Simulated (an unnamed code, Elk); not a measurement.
# Accuracy in the optics of CaP2 (model structure)

Aim: to see which settings the spectrum of CaP2 (model structure) depends on. The structure is a model built here, which may or may not match a known phase. It was built so: All N replaced by P and Sr replaced by Ca in the I4/mmm structure of SrN2. The cell is first relaxed with the unnamed code.

Main program and level: Elk 11.2.3 (patched build); DFT, PBE, all-electron APW+lo, Dirac cores, scalar-relativistic bands, independent-particle optical response without local fields.

**1. Set-up**

It takes space group I4/mmm (No. 139, tetragonal). Conventional cell: a = 4.351 Å, b = 4.351 Å, c = 7.172 Å, α = 90.00°, β = 90.00°, γ = 90.00°. Nearest to Ca lie 10 P at 2.89 to 3.16 Å. P has 1 P at 1.40 Å and 5 Ca at 2.89 to 3.16 Å nearest. All N replaced by P and Sr replaced by Ca in the I4/mmm structure of SrN2. Farther neighbours are not listed.

**2. Relaxation**

Spectra hang on bond lengths, so the cell is first brought to its minimum.

This step: DFT, PBE, plane-wave PAW, default files, scalar-relativistic, relaxation (unnamed code).

input.yaml reads:

```yaml
crystal:
  lattice:
    - [-2.17572393, 2.17572393, 3.58592911]
    - [2.17572393, -2.17572393, 3.58592911]
    - [2.17572393, 2.17572393, -3.58592911]
  atoms:
    - { symbol: Ca, position: [0.0, 0.0, 0.0] }
    - { symbol: P, position: [0.5976, 0.5976, 0.0] }
    - { symbol: P, position: [0.4024, 0.4024, 0.0] }
kpoints:
  mp_grid: { grid: [7, 7, 7] }
scf:
  occupations: { method: fermi_dirac, width: 0.05 }
hamiltonian:
  xc: pbe
output:
  forces: true
  stress: true
  write_density: true
  write_potential: true
  elf: true
  volumetric_format: npy
relax:
  f_tol: 0.02
  max_steps: 50
  cell: {}
```

Run with:

```bash
> dft run input.yaml --threads 2 --pin off --max-ram 5120MiB --backend cpu --events-out ev --progress --plain --runs-dir out
```

Numbers of over 12 decimals in the logs are rounded to 6 here.

The program printed:

```text
Engine: dft, aarch64-unknown-linux-gnu
Pseudopotentials: kind: paw
Pseudopotential: Ca, paw, valence charge 10, recommended cutoff 420 eV (normal), Ca.paw
Pseudopotential: P, paw, valence charge 5, recommended cutoff 420 eV (normal), P.paw
Functional definition: PBE
  parameter kappa = 0.804
  parameter beta = 0.066725
  exchange = pbe_x(kappa = kappa, mu = beta*pi^2/3)
[...]
F+E_penalty+E_count = -3329.83271313 eV   max|allowed force component| = 5.531e-4 eV/Å   (the final SCF, on the basis selected at the relaxed cell)
  cell:  # Å, volume = 65.8636 Å³
    - [-2.034362, 2.034362, 3.978586]
    - [2.034362, -2.034362, 3.978586]
    - [2.034362, 2.034362, -3.978586]
  atoms:
    - { symbol: Ca, position: [2.842080841180867e-18, 2.8420808411808862e-18, 0] }
    - { symbol: P, position: [0.630732, 0.630732, 0] }
    - { symbol: P, position: [0.369268, 0.369268, 0] }
[key lines of the parts left out:]
SCF converged after 5 iterations
Free energy (F): -3329.832713 eV
Fermi energy:    7.593651 eV
P = ⅓ Tr σ = 0.0043 GPa (0.043 kbar)
```

The job ended after 15 s (2 threads of Arm Neoverse V2, shared host; peak memory 0.35 GiB).

Step by step:

```
step  energy less that of the first step (eV)  largest force component (eV/Å)  pressure (GPa)  volume (Å³)
   1                                   0.0000                         63.5435           66.22        67.90
   2                                 -11.8390                          8.4388           13.46        65.56
   3                                 -12.4706                          4.9271            8.28        64.85
   4                                 -12.8687                          1.5211            3.55        64.14
   5                                 -12.9187                          0.1569            0.42        66.05
   6                                 -12.9313                          0.0125            0.46        65.41
   7                                 -12.9371                          0.0387           -0.17        66.23
   8                                 -12.9381                          0.0075            0.00        65.83
   9                                 -12.9382                          0.0004            0.00        65.82
 10*                                 -12.9400                          0.0018            0.04        65.82
  11                                 -12.9401                          0.0006            0.00        65.86
 12*                                 -12.9401                          0.0006            0.00        65.86
```

Relaxation steps marked * repeat the geometry before them on a plane-wave basis chosen anew for their cell, so energy and pressure can jump there.

Forces are held to the 16 operations that the run works with; a distortion that breaks them can't arise in this run.

```
conventional cell, symmetrised  before  after   change
                         a (Å)   4.351  4.069   -6.5 %
                         b (Å)   4.351  4.069   -6.5 %
                         c (Å)   7.172  7.957  +10.9 %
              volume (Å³/atom)   22.63  21.95   -3.0 %
```

The atoms that moved most (Å, as changes of fractional coordinates times the final cell):

```
atom     dx     dy      dz  length
  P2  0.000  0.000   0.264   0.264
  P3  0.000  0.000  -0.264   0.264
```

The relaxed structure:

```
Ca P
1.0
    -2.03436    2.03436    3.97859
     2.03436   -2.03436    3.97859
     2.03436    2.03436   -3.97859
Ca P
1 2
Direct
  0.00000 0.00000 0.00000
  0.63073 0.63073 0.00000
  0.36927 0.36927 0.00000
```

The relaxation ends with a largest force component of 5.5e-4 eV/Å and a pressure of 0.00 GPa.

**3. Ground state**

First the ground state: is it a metal or has it a gap?

This step: DFT, PBE, all-electron APW+lo, Dirac cores, scalar-relativistic bands, ground state (Elk 11.2.3 (patched build)).

elk.in reads:

```
tasks
  0
  120

xctype
  20

nempty
  14

lorbcnd
  .true.

rgkmax
  7.0

swidth
  0.0018375

maxscl
  100

epsengy
  1e-05

sppath
  './'

avec
  -3.8443872137 3.8443872137 7.5184386928
  3.8443872137 -3.8443872137 7.5184386928
  3.8443872137 3.8443872137 -7.5184386928

atoms
  2
  'Ca.in'
  1
  0.0000000000 0.0000000000 0.0000000000   0.000 0.000 0.000
  'P.in'
  2
  0.6307322443 0.6307322443 1.0000000000   0.000 0.000 0.000
  0.3692677557 0.3692677557 1.0000000000   0.000 0.000 0.000

ngridk
  7 7 7

vkloff
  0.0500 0.1500 0.2500
```

Run with:

```bash
> OMP_NUM_THREADS=2 elk
```

The program printed:

```text
┌─────────────────────────┐
│ Elk code version 11.2.3 │
└─────────────────────────┘

All units are atomic (Hartree, Bohr, etc.)

┌─────────────────────────────────────────────────┐
│ Ground-state run starting from atomic densities │
└─────────────────────────────────────────────────┘

Lattice vectors :
  -3.844387214       3.844387214       7.518438693
   3.844387214      -3.844387214       7.518438693
   3.844387214       3.844387214      -7.518438693

Reciprocal lattice vectors :
  0.1901818248E-16  0.8171894450      0.4178517352
[...]
muffin-tins (core leakage)
  species : 1 (Ca)
[...]
species : 2 (P)
   atom 1                    :    12.56255815     (  0.1418564521E-02)
   atom 2                    :    12.56255815     (  0.1418564521E-02)
 total in muffin-tins        :    43.31694667
 total calculated charge     :    49.99716731
 total charge                :    50.00000000
 error                       :   0.2832692437E-02

┌──────────────────────────────┐
│ Self-consistent loop stopped │
└──────────────────────────────┘

Warning : core states of species 2 leak from the muffin-tin :   0.1418564521E-02

Wrote STATE.OUT
[key lines of the parts left out:]
total energy                :     -1364.6553219105
```

Hardware: 2 threads.

Numbers from this step:

```
total energy           : -1365 Ha
Fermi energy           : 5.975 eV
DOS at the Fermi level : 1.909 states/eV/cell
```

There are states at the Fermi level within the smearing, so the occupations stay smeared and the carriers get a Drude term.

**4. Independent particles**

With the density converged, the vertical transitions are summed over the zone.

This step: DFT, PBE, all-electron APW+lo, Dirac cores, scalar-relativistic bands, independent-particle optical response without local fields (Elk 11.2.3 (patched build)).

Edit elk.in of step 3 so:

```diff
@@ -1,4 +1,10 @@
 tasks
-  0
-  120
+  121
+
+optcomp
+  1 1
+  3 3
+
+intraband
+  .true.
 
@@ -17,9 +23,7 @@
 swidth
-  0.0018375
+  0.0110248
 
-maxscl
-  100
-
-epsengy
-  1e-05
+wplot
+  400 100 0
+  0.0 0.73499
```

Run with:

```bash
> OMP_NUM_THREADS=2 elk
```

The program printed:

```text
┌─────────────────────────────────┐
│ Elk code version 11.2.3 started │
└─────────────────────────────────┘

Info(readinput): the functional depends on the density's gradient
 muffin-tin radial points multiplied by    2.00000
 (not where nrmtscf is given)

┌────────────────────┐
│ Current task : 121 │
└────────────────────┘
Info(checkmt): changed muffin-tin radius of species 2 (P) from   2.2000 to   1.9408

Info(dielectric):
 dielectric tensor written to EPSILON_ij.OUT
 optical conductivity written to SIGMA_ij.OUT
 plasma frequency written to PLASMA_ij.OUT
 for components
  i = 1, j = 1
  i = 3, j = 3

┌──────────────────┐
│ Elk code stopped │
└──────────────────┘
```

Read-outs, printed or worked out from the files:

- centre of weight of the strongest loss peak in the window: 16.03 eV
- Drude plasma energy, first axis: 3.937 eV

Sum at mesh points, not converged in k. Table of Im ε by photon energy; read off at these points:

```
photon energy (eV)  E ∥ x   E ∥ z
              0.50   34.0    86.5
              1.00   11.6    14.9
              1.50   6.34    6.32
              2.00   3.40    6.74
              2.50   3.78    8.42
              3.00   4.88    9.80
              3.40   6.35    11.2
              3.50   6.52    11.0
              3.70   6.62    9.64
              4.00   6.47    7.40
              4.50   5.87    6.09
              5.00   5.09    6.75
              5.50   4.88    9.07
              6.00   5.64    7.62
              6.50   6.24    5.03
              7.00   5.77    3.84
              7.50   5.19    3.17
              8.00   4.42    2.75
              8.50   4.05    2.33
              9.00   3.16    1.84
              9.50   2.28    1.62
             10.00   1.81    1.42
             10.50   1.59    1.07
             11.00   1.50   0.780
             11.50   1.43   0.673
             12.00   1.18   0.539
             12.50   1.12   0.408
             13.00  0.990   0.329
             13.50  0.817   0.286
             14.00  0.610   0.231
             14.50  0.500   0.198
             15.00  0.381   0.177
             15.50  0.294   0.155
             16.00  0.255   0.140
             16.50  0.238   0.124
             17.00  0.218   0.111
             17.50  0.187   0.105
             18.00  0.161  0.0967
             18.50  0.138  0.0835
             19.00  0.120  0.0795
             19.50  0.103  0.0747
```

**5. Broadening, 0.5 eV**

In Elk the same width broadens the lines, damps the carriers and smears the Fermi surface, so the Drude weight can move with it.

Edit elk.in of step 4 so:

```diff
@@ -23,3 +23,3 @@
 swidth
-  0.0110248
+  0.0183747
```

Run with:

```bash
> OMP_NUM_THREADS=2 elk
```

The program printed:

```text
┌─────────────────────────────────┐
│ Elk code version 11.2.3 started │
└─────────────────────────────────┘

Info(readinput): the functional depends on the density's gradient
 muffin-tin radial points multiplied by    2.00000
 (not where nrmtscf is given)

┌────────────────────┐
│ Current task : 121 │
└────────────────────┘
Info(checkmt): changed muffin-tin radius of species 2 (P) from   2.2000 to   1.9408

Info(dielectric):
 dielectric tensor written to EPSILON_ij.OUT
 optical conductivity written to SIGMA_ij.OUT
 plasma frequency written to PLASMA_ij.OUT
 for components
  i = 1, j = 1
  i = 3, j = 3

┌──────────────────┐
│ Elk code stopped │
└──────────────────┘
```

Numbers from this step:

```
centre of weight of the strongest loss peak in the window : 16.02 eV
Drude plasma energy, first axis                           : 3.756 eV
```

The runs together, line E ∥ x. The Im ε, E ∥ x by photon energy; read off at these points:

```
photon energy (eV)  base run  broadening, 0.5 eV
              0.50      34.0                33.0
              1.00      11.6                11.5
              1.50      6.34                6.51
              2.00      3.40                4.14
              2.50      3.78                4.06
              3.00      4.88                4.87
              3.50      6.52                5.89
              3.70      6.62                6.02
              3.80      6.60                6.04
              4.00      6.47                5.99
              4.50      5.87                5.59
              5.00      5.09                5.09
              5.50      4.88                4.97
              6.00      5.64                5.40
              6.50      6.24                5.72
              7.00      5.77                5.44
              7.50      5.19                4.94
              8.00      4.42                4.33
              8.50      4.05                3.83
              9.00      3.16                3.12
              9.50      2.28                2.39
             10.00      1.81                1.93
             10.50      1.59                1.68
             11.00      1.50                1.55
             11.50      1.43                1.42
             12.00      1.18                1.24
             12.50      1.12                1.13
             13.00     0.990               0.998
             13.50     0.817               0.832
             14.00     0.610               0.659
             14.50     0.500               0.538
             15.00     0.381               0.427
             15.50     0.294               0.344
             16.00     0.255               0.297
             16.50     0.238               0.268
             17.00     0.218               0.243
             17.50     0.187               0.213
             18.00     0.161               0.186
             18.50     0.138               0.163
             19.00     0.120               0.144
             19.50     0.103               0.128
```

The Drude plasma energy along the first axis goes from 3.94 to 3.76 eV and the centre of weight of the strongest loss peak stays at 16.0 eV.

(Part 1 of 2 ends here.)

[Machine, clock and banner lines and Python warnings are left out of the logs.]

[Logs are printed without paths, hosts, clocks, repeated set-up lines and the standing remarks that a program may print on its own settings, such as how far it seeks lower states.]

[Hosts, paths, dates, database ids (printed as entryN), source tags and the programs' standing remarks are cut or masked in the printed files.]
